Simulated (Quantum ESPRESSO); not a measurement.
## BaO (Fm-3m): modes at Γ and the response to a field

Aim: the zone-centre modes of BaO (Fm-3m).

Calculated with Quantum ESPRESSO 7.5; DFT LDA, scalar-relativistic, plane waves, PseudoDojo norm-conserving pseudopotentials.

The database entry behind the starting cell differs from later determinations by our own check (0.1 to 0.3 % short, probably kX units), so it need not match the best structure at ambient conditions.

**1. Starting point**

Symmetry: Fm-3m, No. 225, cubic system. The conventional cell has a = 5.523 Å, b = 5.523 Å, c = 5.523 Å, α = 90.00°, β = 90.00°, γ = 90.00°. Ba has 6 O at 2.76 Å nearest. O has 6 Ba at 2.76 Å nearest. Farther neighbours and most contacts between anions are not listed.

**2. A first look**

A cheap run with smearing and empty bands tells whether the crystal has a gap, which decides between fixed occupations and smearing later on.

The input, probe.in:

```
 &control
    calculation='scf',
    prefix='x',
    outdir='./tmp',
    pseudo_dir='./pseudo',
    tprnfor=.true.,
    tstress=.true.,
    verbosity='high',
 /
 &system
    ibrav=0,
    nat=2,
    ntyp=2,
    ecutwfc=84.0,
    occupations='smearing',
    smearing='gaussian',
    degauss=0.01,
 /
 &electrons
    conv_thr=1.0d-07,
    mixing_beta=0.7,
    electron_maxstep=100,
 /
ATOMIC_SPECIES
 Ba    137.3270  Ba.upf
 O      15.9990  O.upf
CELL_PARAMETERS angstrom
     0.000000000    2.761500000    2.761500000
     2.761500000    0.000000000    2.761500000
     2.761500000    2.761500000    0.000000000
ATOMIC_POSITIONS crystal
 Ba     0.000000000   0.000000000   0.000000000
 O      0.500000000   0.500000000   0.500000000
K_POINTS automatic
 6 6 6 0 0 0
```

Launch:

```bash
$ OMP_NUM_THREADS=1 mpirun -n 4 pw.x -nk 4 -in probe.in > probe.out
```

The program printed:

```text
[banners, grids, parts of the stress and lines that vanish by symmetry left out]
Program PWSCF v.7.5
     Message from routine setup:
     using ibrav=0 with symmetry is DISCOURAGED, use correct ibrav instead
[...]
kinetic-energy cutoff     =      84.0000  Ry
     charge density cutoff     =     336.0000  Ry
     scf convergence threshold =      1.0E-07
[...]
Exchange-correlation= SLA  PW   NOGX NOGC
                           (   1   4   0   0   0   0   0)
[...]
48 Sym. Ops., with inversion, found
[...]
(     0          1          0      )
                  (     0          0          1      )
[...]
( -0.0000000  1.0000000  0.0000000 )
                  ( -0.0000000  0.0000000  1.0000000 )
[...]
(     1          0         -1      )
                  (     0          0         -1      )
[...]
(  0.0000000 -1.0000000 -0.0000000 )
[...]
(    -1          1          0      )
                  (     0          1         -1      )
[...]
( -1.0000000  0.0000000 -0.0000000 )
                  ( -0.0000000  1.0000000 -0.0000000 )
[...]
number of k points=    16  Gaussian smearing, width (Ry)=  0.0100
[...]
End of self-consistent calculation
[...]
the Fermi energy is     9.2302 ev
!    total energy              =     -89.57430416 Ry
[...]
convergence has been achieved in  10 iterations
[...]
atom    1 type  1   force =    -0.00000000   -0.00000000    0.00000000
     atom    2 type  2   force =     0.00000000    0.00000000    0.00000000
[...]
Total force =     0.000000     Total SCF correction =     0.000000
[...]
total   stress  (Ry/bohr**3)                   (kbar)     P=      -30.54
[...]
XML data file, charge density, pseudopotentials, collected wavefunctions

   JOB DONE.
```

Wall time 27 s (4 MPI ranks of Intel Xeon at 2.50GHz (Skylake/Cascade Lake), shared host); 67 s of CPU time.

Read from the output:

- volume per atom: 21.06 Å³
- pressure: -3.054 GPa
- gap on the k-mesh: 1.846 eV

A gap of 1.8 eV opens on this mesh, so the crystal is taken as an insulator; the start stands at -3.1 GPa.

**3. Relaxation**

The relaxation runs at a cutoff a fifth above that of the response, since stress converges more slowly with the basis than frequencies do. Forces and stress are brought to rest with tight thresholds.

The input, relax.in:

```
 &control
    calculation='vc-relax',
    prefix='x',
    outdir='./tmp',
    pseudo_dir='./pseudo',
    tprnfor=.true.,
    tstress=.true.,
    forc_conv_thr=2.0d-05,
    etot_conv_thr=1.0d-07,
    nstep=40,
 /
 &system
    ibrav=0,
    nat=2,
    ntyp=2,
    ecutwfc=101,
    occupations='fixed',
    nbnd=10,
 /
 &electrons
    conv_thr=1.0d-11,
    mixing_beta=0.7,
    electron_maxstep=100,
 /
 &ions
 /
 &cell
    press_conv_thr=0.2,
 /
ATOMIC_SPECIES
 Ba    137.3270  Ba.upf
 O      15.9990  O.upf
CELL_PARAMETERS angstrom
     0.000000000    2.761500000    2.761500000
     2.761500000    0.000000000    2.761500000
     2.761500000    2.761500000    0.000000000
ATOMIC_POSITIONS crystal
 Ba     0.000000000   0.000000000   0.000000000
 O      0.500000000   0.500000000   0.500000000
K_POINTS automatic
 8 8 8 0 0 0
```

Launch:

```bash
$ OMP_NUM_THREADS=1 mpirun -n 4 pw.x -nk 4 -in relax.in > relax.out
```

The program printed:

```text
[banners, grids, parts of the stress and lines that vanish by symmetry left out]
[banner, memory and clock lines left out]
Program PWSCF v.7.5

[...]
kinetic-energy cutoff     =     101.0000  Ry
     charge density cutoff     =     404.0000  Ry
     scf convergence threshold =      1.0E-11
[...]
energy convergence thresh.=      1.0E-07
     force convergence thresh. =      2.0E-05
     press convergence thresh. =      2.0E-01
     Exchange-correlation= SLA  PW   NOGX NOGC
                           (   1   4   0   0   0   0   0)
[...]
48 Sym. Ops., with inversion, found
[...]
number of k points=    29
[...]
End of self-consistent calculation
[...]
highest occupied, lowest unoccupied level (ev):     8.3929   10.2403
!    total energy              =     -89.57432907 Ry
[...]
convergence has been achieved in  17 iterations
[...]
atom    1 type  1   force =    -0.00000000    0.00000000    0.00000000
     atom    2 type  2   force =    -0.00000000    0.00000000   -0.00000000
     Total force =     0.000000     Total SCF correction =     0.000000
[...]
total   stress  (Ry/bohr**3)                   (kbar)     P=      -30.19
[...]
number of bfgs steps    =   0
[...]
CELL_PARAMETERS (angstrom)
[...]
ATOMIC_POSITIONS (crystal)
Ba               0.0000000000       -0.0000000000       -0.0000000000
O                0.5000000000        0.5000000000        0.5000000000
[...]
New effective cutoffs (rho, wfc):  407.18  102.04
[...]
End of self-consistent calculation
[...]
highest occupied, lowest unoccupied level (ev):     8.6124   10.4024
!    total energy              =     -89.57505684 Ry
[...]
convergence has been achieved in   7 iterations
[...]
atom    1 type  1   force =    -0.00000000   -0.00000000    0.00000000
     atom    2 type  2   force =    -0.00000000   -0.00000000   -0.00000000
     Total force =     0.000000     Total SCF correction =     0.000000
[...]
total   stress  (Ry/bohr**3)                   (kbar)     P=      -18.84
[...]
number of bfgs steps    =   1
[...]
CELL_PARAMETERS (angstrom)
[...]
ATOMIC_POSITIONS (crystal)
Ba               0.0000000000        0.0000000000       -0.0000000000
O                0.5000000000        0.5000000000        0.5000000000
[...]
New effective cutoffs (rho, wfc):  413.55  103.64
[...]
End of self-consistent calculation
[...]
highest occupied, lowest unoccupied level (ev):     8.9529   10.6509
!    total energy              =     -89.57547929 Ry
[...]
convergence has been achieved in  10 iterations
[...]
atom    1 type  1   force =     0.00000000   -0.00000000   -0.00000000
     atom    2 type  2   force =    -0.00000000    0.00000000    0.00000000
     Total force =     0.000000     Total SCF correction =     0.000000
[...]
total   stress  (Ry/bohr**3)                   (kbar)     P=       -0.03
[...]
number of bfgs steps    =   2
[...]
small trust_radius: resetting bfgs history
[...]
CELL_PARAMETERS (angstrom)
[...]
ATOMIC_POSITIONS (crystal)
Ba              -0.0000000000        0.0000000000       -0.0000000000
O                0.5000000000        0.5000000000        0.5000000000
[...]
New effective cutoffs (rho, wfc):  413.56  103.64
[...]
End of self-consistent calculation
[...]
highest occupied, lowest unoccupied level (ev):     8.9531   10.6511
!    total energy              =     -89.57547930 Ry
[...]
convergence has been achieved in   4 iterations
[...]
atom    1 type  1   force =     0.00000000    0.00000000    0.00000000
     atom    2 type  2   force =    -0.00000000    0.00000000   -0.00000000
     Total force =     0.000000     Total SCF correction =     0.000000
[...]
total   stress  (Ry/bohr**3)                   (kbar)     P=       -0.02
[...]
bfgs converged in   4 scf cycles and   3 bfgs steps
[...]
End of BFGS Geometry Optimization
     Final enthalpy           =     -89.5754792952 Ry
     File ./tmp/x.bfgs deleted, as requested
[...]
CELL_PARAMETERS (angstrom)
[...]
ATOMIC_POSITIONS (crystal)
Ba              -0.0000000000        0.0000000000       -0.0000000000
O                0.5000000000        0.5000000000        0.5000000000
[...]
Final scf calculation at the relaxed structure.
[...]
kinetic-energy cutoff     =     101.0000  Ry
     charge density cutoff     =     404.0000  Ry
     scf convergence threshold =      1.0E-13
[...]
press convergence thresh. =      2.0E-01
     Exchange-correlation= SLA  PW   NOGX NOGC
                           (   1   4   0   0   0   0   0)
[...]
48 Sym. Ops., with inversion, found
[...]
number of k points=    29
[...]
c_bands:  1 eigenvalues not converged
     c_bands:  1 eigenvalues not converged
     c_bands:  1 eigenvalues not converged
[...]
End of self-consistent calculation
[...]
highest occupied, lowest unoccupied level (ev):     8.9531   10.6511
!    total energy              =     -89.57547807 Ry
[...]
convergence has been achieved in  19 iterations
[...]
atom    1 type  1   force =     0.00000000    0.00000000    0.00000000
     atom    2 type  2   force =     0.00000000    0.00000000    0.00000000
     Total force =     0.000000     Total SCF correction =     0.000000
[...]
total   stress  (Ry/bohr**3)                   (kbar)     P=       -0.02
[...]
XML data file, charge density, pseudopotentials, collected wavefunctions
```

Run time: 3.3 min. Hardware: 4 MPI ranks; 9 min of CPU time.

The steps of the relaxation:

```
step  energy less that of the first step (eV)  largest force (eV/Å)  pressure (GPa)  volume (Å³)
   1                                   0.0000                0.0000           -3.02        42.12
   2                                  -0.0099                0.0000           -1.88        41.47
   3                                  -0.0156                0.0000            0.00        40.52
   4                                  -0.0156                0.0000            0.00        40.52
   5                                  -0.0156                0.0000            0.00        40.52
```

```
conventional cell, symmetrised  before  after  change
                         a (Å)   5.523  5.452  -1.3 %
                         b (Å)   5.523  5.452  -1.3 %
                         c (Å)   5.523  5.452  -1.3 %
              volume (Å³/atom)   21.06  20.26  -3.8 %
```

The relaxed structure:

```xyz
2
Lattice="0.0000 2.7261 2.7261 2.7261 0.0000 2.7261 2.7261 2.7261 0.0000" Properties=species:S:1:pos:R:3 pbc="T T T"
Ba    0.0000    0.0000    0.0000
O     2.7261    2.7261    2.7261
```

The last row of the table of steps is pw.x's closing run on a basis chosen anew for the final cell, so its energy can jump.

This step gave:

| Item | Value |
| --- | --- |
| volume per atom | 20.26 Å³ |
| pressure | -0.002 GPa |
| gap on the k-mesh | 1.698 eV |

The volume changes by -3.8 % from the cell with which this run began.

**4. Ground state**

The response is built on this ground state, so it is converged far tighter than an energy would need. With a gap, occupations are fixed, which also allows the response to an electric field.

The input, scf.in:

```
 &control
    calculation='scf',
    prefix='x',
    outdir='./tmp',
    pseudo_dir='./pseudo',
    tprnfor=.true.,
    tstress=.true.,
 /
 &system
    ibrav=0,
    nat=2,
    ntyp=2,
    ecutwfc=84.0,
    occupations='fixed',
    nbnd=10,
 /
 &electrons
    conv_thr=1.0d-12,
    mixing_beta=0.7,
    electron_maxstep=100,
 /
ATOMIC_SPECIES
 Ba    137.3270  Ba.upf
 O      15.9990  O.upf
CELL_PARAMETERS angstrom
     0.000000000    2.726062677    2.726062677
     2.726062677    0.000000000    2.726062677
     2.726062677    2.726062677    0.000000000
ATOMIC_POSITIONS crystal
 Ba     0.000000000   0.000000000   0.000000000
 O      0.500000000   0.500000000   0.500000000
K_POINTS automatic
 8 8 8 0 0 0
```

Launch:

```bash
$ OMP_NUM_THREADS=1 mpirun -n 4 pw.x -nk 4 -in scf.in > scf.out
```

The program printed:

```text
[banners, grids, parts of the stress and lines that vanish by symmetry left out]
[banner, memory and clock lines left out]
Program PWSCF v.7.5

[...]
kinetic-energy cutoff     =      84.0000  Ry
     charge density cutoff     =     336.0000  Ry
     scf convergence threshold =      1.0E-12
[...]
Exchange-correlation= SLA  PW   NOGX NOGC
                           (   1   4   0   0   0   0   0)
[...]
48 Sym. Ops., with inversion, found
[...]
number of k points=    29
[...]
End of self-consistent calculation
[...]
highest occupied, lowest unoccupied level (ev):     8.9531   10.6511
!    total energy              =     -89.57546099 Ry
[...]
convergence has been achieved in  17 iterations
[...]
atom    1 type  1   force =     0.00000000    0.00000000   -0.00000000
     atom    2 type  2   force =    -0.00000000   -0.00000000    0.00000000
     Total force =     0.000000     Total SCF correction =     0.000000
[...]
total   stress  (Ry/bohr**3)                   (kbar)     P=       -0.19
[...]
XML data file, charge density, pseudopotentials, collected wavefunctions
```

Elapsed: 52 s, on 4 MPI ranks.

Numbers from this step:

```
pressure : -0.019 GPa
```

The cell stands at -0.019 GPa, close enough for phonons.

(Continued in part 2 of 2.)

[Host names and launcher messages were left out of these logs when they were recorded.]

[Logs are printed without paths, hosts, clocks, repeated set-up lines and the standing remarks that a program may print on its own settings, such as how far it seeks lower states.]

[Hosts, paths, dates, database ids (printed as entryN), source tags and the programs' standing remarks are cut or masked in the printed files.]
